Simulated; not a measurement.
# The complex V_N-Cd_Al in AlN (P6_3mc) at charge +2, part 2 of 2

One charge state (+2) of a complex in AlN (P6_3mc), run in a cell of 72 host atoms with 1 site emptied and Cd put on another atom's site.

Plane-wave PAW DFT, r2SCAN; relaxation and single points of a defect supercell at fixed charge in a uniform background.

So far: Starting point; Geometry, r2SCAN.

## (3) Single point on the relaxed structure

Level of this step: plane-wave PAW DFT, r2SCAN; single point of a charged defect supercell on the structure relaxed with r2SCAN; PAW set soft_1.

Defect states can disperse in a cell of this size, so the energy is taken again at a 2×2×2 shifted mesh, on the relaxed structure. This run also reports how far each state near the gap is spread, and the spin density at the nuclei.

The sampling is now a 2×2×2 shifted mesh.

Contents of qp2_M2.point/input.yaml:

```yaml
crystal:
  checkpoint: "../qp2_M2.relax.run"
  host: checkpoint
total_charge: 2
basis:
  ecutwfc: 500
  xc_grid: 2
hamiltonian:
  xc: r2scan
  pseudopotentials: { kind: paw, paw: { folder: soft_1 } }
kpoints:
  mp_grid: { grid: [2, 2, 2], shift: [0.5, 0.5, 0.5] }
magnetization:
  spin_polarized: true
  initial_magnetization: 2
  spin_locking: { lock_magnetization: hard }
scf:
  occupations: { method: fermi_dirac, width: 0.01 }
  max_iter: 80
output:
  forces: true
  eigenvalues: true
  charged_corrections:
    epsilon: [4.49, 4.49, 4.72]
    static_epsilon: [8.15, 8.15, 9.65]
    defect_position: [0.666667, 0.5, 0.47]
  eigenstates: { localisation: true }
  populations: true
  efg: {}
checkpoint:
  read: "../qp2_M2.relax.run"
  write: "../qp2_M2.point.run"
  compress: false
  write_wavefunctions: false
  write_every: 100000
```

Launch:

```console
> dft run input.yaml --threads 8 --pin off --max-ram 15073MiB --backend cpu --events-out ev --progress --plain --runs-dir out
```

Numbers of over 12 decimals in the logs are rounded to 6 here.

The log of the run:

```text
[...]
crystal.checkpoint: the structure is that of <dir>, a `relax` run, at its step 10: its result, under r2scan at a charge of 2 e; 71 atoms read, 0 with a starting moment; crystal.structure_sha256 for this input is
Cd: output.efg is read without spin–orbit coupling, which moves field gradients at and beside such atoms by some per cent and up to a factor of two; PAW files take it under magnetization.noncollinear and magnetization.spin_orbit
[...]
Crystal: 71 atoms, lattice volume = 748.907 Å³
Basis set: ecut = 500 eV, 18913 PW (Γ), exchange–correlation on 144×144×150 points (8 copies of the dense FFT grid, shifted against one another)
Bands: 221, of which v1, the nominal top of the filled ones, is band 149 counted from 1 (148 counted from 0)
Symmetry: 1 space group operations
[...]
k-points: 4 of 8 (time reversal used)
[...]
Stability of the state it starts from, as read at its close in the collinear treatment: not read, because the mixer in use, unlike msr1, does not test its closes by its own steps (another_mixer); its run was given moments
Starting moments: Σ|m| = 2 μB on 71 of 71 sites; this step starts from the density that it was given
[...]
SCF iter  12: F=-40776.358616 eV  HF=-40776.358616 eV  |F-HF|=4.07e-10  |Δ(HF+E_count)|=   4.03e-9  Δρ=8.25e-7 (↑5.02e-7 ↓8.25e-7)  dr2=8.28e-9  dr2_τ=1.34e-10  dr2_m=6.21e-10  M=2.000 μB ∫|m|=2.213 μB  ethr=1.39e-11  ⟨swp⟩=3.0  Hψ=3872  notcnv=0
SCF 1 converged in 12 iterations: F = -40776.358616 eV  dr2 = 8.28e-9
[...]
this state was not tested for a lower state beside it, because the mixer in use, unlike msr1, does not test its closes by its own steps (another_mixer; see scf.mixing.algorithm and scf.lower_state_search)
SCF converged after 12 iterations
Magnetization: 2.0000 μB (150.0000 up, 148.0000 down)
Absolute magnetization: 2.2217 μB (∫|ρ↑−ρ↓|, with the PAW one-centre terms)
[...]
Per-site moments (μB) at R_I (Å): [(-6.903482521950454e-5, 0.773623), (-4.669639527143864e-5, 0.775617), (0.026184, 0.753923), [... 68 left out ...]
Free energy (F): -40776.358616 eV
[...]
Internal energy: -40776.358616 eV  (E = F + TS)
E sigma→0 (E₀):  -40776.358616 eV
Entropy (-TS):   -0.000000 eV (-0.000 meV/atom)
Fermi energy:    7.481461 (↑ 9.577738, ↓ 7.321770) eV
[...]
--- Forces (eV/Å), atoms counted from 1 ---
  atom   1  Al     0.02511592    -0.03543839    -0.01317905
  atom   2  Al    -0.00288846     0.00430262    -0.02346572
  [... 23 atoms left out ...]
  atom  26  Al    -0.01088893     0.00558950    -0.02347746
  [... 6 atoms left out ...]
  atom  33  Al     0.03363752    -0.02808888    -0.01471026
  atom  34  Al    -0.03860352     0.02029673    -0.04256320
  [... 1 atom left out ...]
  atom  36  Al     0.03209600    -0.01322028     0.00649981
  [... 2 atoms left out ...]
  atom  39  N     -0.02063792     0.01407435     0.01977278
  [... 17 atoms left out ...]
  atom  57  Cd    -0.04497083     0.08551718    -0.01775309
  atom  58  N      0.09374588    -0.07886304     0.02239678
  atom  59  N     -0.04844083    -0.00861687    -0.01665144
  [... 3 atoms left out ...]
  atom  63  N     -0.02567803    -0.01578570     0.04471301
  [... 2 atoms left out ...]
  atom  66  N      0.02859232    -0.01586200     0.02236684
  [... 5 atoms left out ...]
  max |Σ_I F_I| component: 2.16e-2 eV/Å
--- PAW observables at the nuclei: V_zz in 10²¹ V/m², potentials from the cell's mean, atoms counted from 1 ---
  [... 50 lines on atoms farther from the defect left out ...]
  atom  26  Al V_zz =    +7.231344   η = 0.1461   by run symmetry: allowed
            electrostatic potential = -1230.305735 V   contact ρ = 10109.512515 e/Å³   contact ρ_s (e/Å³): all electrons +0.177158, valence +0.164896
  [... 12 lines on atoms farther from the defect left out ...]
  atom  33  Al V_zz =    +8.461928   η = 0.0305   by run symmetry: allowed
[...]
atom  34  Al V_zz =    +7.118759   η = 0.1371   by run symmetry: allowed
[...]
atom  36  Al V_zz =    +1.368477   η = 0.1416   by run symmetry: allowed
[...]
atom  39  N  V_zz =    +0.808854   η = 0.7922   by run symmetry: allowed
[...]
atom  57  Cd V_zz =   -12.625300   η = 0.8015   by run symmetry: allowed
[...]
atom  58  N  V_zz =    +3.538632   η = 0.2170   by run symmetry: allowed
[...]
atom  59  N  V_zz =    +1.022440   η = 0.5468   by run symmetry: allowed
[...]
atom  63  N  V_zz =    +7.850197   η = 0.0653   by run symmetry: allowed
[...]
atom  66  N  V_zz =    +4.517394   η = 0.1822   by run symmetry: allowed
[...]
F Makov-Payne    = n/a  (the rows are of the electrons' constant alone; dft place-levels tells what screens the charge)
[...]
--- Band table (eV; the first three rows and the last of 8) ---
[...]
[... further k-points left out ...]
--- Löwdin populations: 71 sites ---
  site symbol       q [e]    m [muB]
     0     Al      1.8368    -0.0023
     1     Al      1.8353    -0.0035
  [... 23 atoms left out ...]
    25     Al      2.0074     0.1784
  [... 6 atoms left out ...]
    32     Al      1.9073     0.0440
    33     Al      2.0111     0.1809
  [... 1 atom left out ...]
    35     Al      1.8884    -0.0155
  [... 2 atoms left out ...]
    38      N      6.0430     0.0468
  [... 17 atoms left out ...]
    56     Cd     18.5386     0.0862
    57      N      6.0885     0.1614
    58      N      6.0528     0.0478
  [... 3 atoms left out ...]
    62      N      5.9326     0.5014
  [... 2 atoms left out ...]
    65      N      6.0548     0.2383
  [... 5 atoms left out ...]
  spilling = 0.008320 (of n_electrons = 298.000000)
```

Elapsed: 93 s, on 8 threads of Arm Neoverse V2, shared host; peak memory 7.5 GiB.

Under r2SCAN at a 2×2×2 shifted mesh the largest force component on this structure is 0.09 eV/Å.

States next to the filling edge at the first k-point, on the run's own zero (eigenstates.tsv). The participation number counts the atoms that a state is spread over, of 71; bands count from 0.

| spin | band | energy (eV) | occupation | participation | largest share on | share |
| --- | --- | --- | --- | --- | --- | --- |
| down | 142 | 6.498 | 1.00 | 34.9 | N67 | 0.07 |
| down | 143 | 6.596 | 1.00 | 39.3 | N66 | 0.06 |
| down | 144 | 6.645 | 1.00 | 37.7 | N23 | 0.06 |
| down | 145 | 6.759 | 1.00 | 34.1 | N16 | 0.06 |
| down | 146 | 6.800 | 1.00 | 34.3 | N66 | 0.05 |
| down | 147 | 7.174 | 1.00 | 7.3 | N58 | 0.28 |
| down | 148 | 7.495 | 0.00 | 7.6 | N63 | 0.29 |
| down | 149 | 8.730 | 0.00 | 10.0 | Cd57 | 0.23 |
| down | 150 | 12.164 | 0.00 | 11.2 | Al26 | 0.22 |
| down | 151 | 12.271 | 0.00 | 15.8 | Al33 | 0.17 |
| down | 152 | 12.484 | 0.00 | 14.5 | Al34 | 0.15 |
| up | 144 | 6.572 | 1.00 | 37.5 | N66 | 0.06 |
| up | 145 | 6.641 | 1.00 | 36.8 | N23 | 0.06 |
| up | 146 | 6.746 | 1.00 | 35.9 | N43 | 0.05 |
| up | 147 | 6.829 | 1.00 | 15.8 | N58 | 0.21 |
| up | 148 | 6.907 | 1.00 | 17.6 | N66 | 0.16 |
| up | 149 | 7.497 | 1.00 | 12.1 | Cd57 | 0.20 |
| up | 150 | 11.658 | 0.00 | 8.8 | Al26 | 0.24 |
| up | 151 | 11.922 | 0.00 | 12.9 | Al33 | 0.18 |
| up | 152 | 12.126 | 0.00 | 12.5 | Cd57 | 0.19 |
| up | 153 | 12.967 | 0.00 | 48.7 | Al34 | 0.05 |
| up | 154 | 13.166 | 0.00 | 63.6 | Al68 | 0.03 |

Under r2SCAN at the first k-point of a 2×2×2 shifted mesh, the highest filled state is spin up, spread over 12 of 71 atoms, and the lowest empty one, 0.00 eV below it, is spin down, spread over 8 of 71 atoms.

Löwdin populations of the atoms near the centre, and their excess over far atoms of the same element, which can also hold differences between inequivalent host sites (the log counts sites from 0):

```csv
atom,distance from the centre (Å),electrons,excess
Cd57,0.59,18.539,-
N58,2.53,6.089,0.033
N66,2.53,6.055,0.000
Al34,2.56,2.011,0.166
Al26,2.57,2.007,0.162
N63,2.58,5.933,-0.123
Al33,2.86,1.907,0.062
N59,2.94,6.053,-0.002
```

The largest moments in the atoms' spheres: N63 0.34, N66 0.16, N58 0.11, Cd57 0.06, N62 0.05, N70 0.04 μB.

Contact couplings A = (2/3) μ0 ge μB gN μN ρs / (2S h), for each element's most abundant magnetic isotope:

```
atom  isotope  distance from the centre (Å)  contact spin density (e/Å³)  A (MHz)
Cd57    111Cd                          0.59                         5.11   -360.3
Al34     27Al                          2.56                        0.201     17.4
Al26     27Al                          2.57                        0.177     15.3
 N63      14N                          2.58                        0.498     11.9
Al60     27Al                          3.69                       -0.115     -9.9
Al68     27Al                          3.70                       -0.110     -9.5
Al41     27Al                          5.00                       0.0674      5.8
Al33     27Al                          2.86                      -0.0672     -5.8
 N66      14N                          2.53                        0.202      4.8
Al65     27Al                          3.28                      -0.0510     -4.4
```

From the caveats of place-levels on the r2SCAN run of this state at a 2×2×2 shifted mesh, each cut to its opening words:

- charge +2 (2 μB): it parts from the run at its places by a charge that spreads by about 1.4 Å along one vector (1.4 Å or more is wide), by its potential at epsilon [4.49, 4.49, [...]
- charge +2 (2 μB): its alignment with the host at atomic sites is doubtful: the mean over the far sites moves by -0.0688 eV from their farther parts to their nearer, more than [...]
- charge +2 (2 μB): the far atoms show a dipole or second moment of the defect's charge, for which the correction takes or leaves out 0.068 eV: further moments aren't read, and [...]
- charge +2 (2 μB): its moments are held at its close (magnetization.spin_locking), by a field of 0.020 eV a Bohr magneton, and its energy and levels are of the state that this [...]
- charge +2 (2 μB): flagged: stability check not made

## (4) Summary of results

* charge: +2
* total moment: 2.00 μB, locked in the input
* energy over the lowest state of this charge, uncorrected: 0.67 eV
* energy gained in the first finished relaxation of this state as set up: 5.09 eV, from the randomly displaced start
* largest displacement from the ideal sites: 0.53 Å
* atoms nearest to the centre: Cd 0.59, N 2.53, N 2.53, Al 2.56, Al 2.57, N 2.58 Å
* correction by place-levels, image charge and alignment (r2SCAN): 1.26 eV
* highest filled state at the first k-point: spin up, spread over 12 of 71 atoms
* lowest empty state at the first k-point: 0.00 eV below it, spin down, spread over 8 of 71 atoms
* largest contact hyperfine coupling: -360 MHz (111Cd, Cd57)

What this shows: At charge +2 the cell relaxes by 5.09 eV from its start (a figure that depends in part on that start) in its first finished relaxation; after the last one (r2SCAN) atoms stand up to 0.53 Å from the ideal sites; at the first k-point the highest filled state is spread over 12 of 71 atoms and the lowest empty one lies 0.00 eV below it. place-levels (r2SCAN) holds charge +2 at 0 μB (lowest) and 2 μB (0.35 eV over the lowest), and puts (+3/+2) at -0.06 eV (with band filling) and (+2/+1) at 0.17 eV above the valence top, with a gap of 4.88 eV. Another run of this charge, with another spin or start, lies 0.67 eV lower under r2SCAN at a 2×2×2 shifted mesh, so this is not the ground state. The energy fell by 5.086 eV from the randomly displaced start; against the sites as typed, Al33 ends farthest off, by 0.53 Å, once the mean shift is taken out. Limits: r2SCAN makes the gap too small and tends to spread out bound carriers; spin–orbit coupling, which can matter with heavy atoms, is left out.

[Logs are printed without paths, hosts, clocks, repeated set-up lines and the standing remarks that a program may print on its own settings, such as how far it seeks lower states.]

[Hosts, paths, dates, database ids (printed as entryN), source tags and the programs' standing remarks are cut or masked in the printed files.]

[A defect's name tells the site on which it was built; relaxed atoms can leave that site.]

[For some hosts the program warned that the k-mesh of the response run may be too coarse for force constants and the static dielectric constant; such warnings are not shown here.]
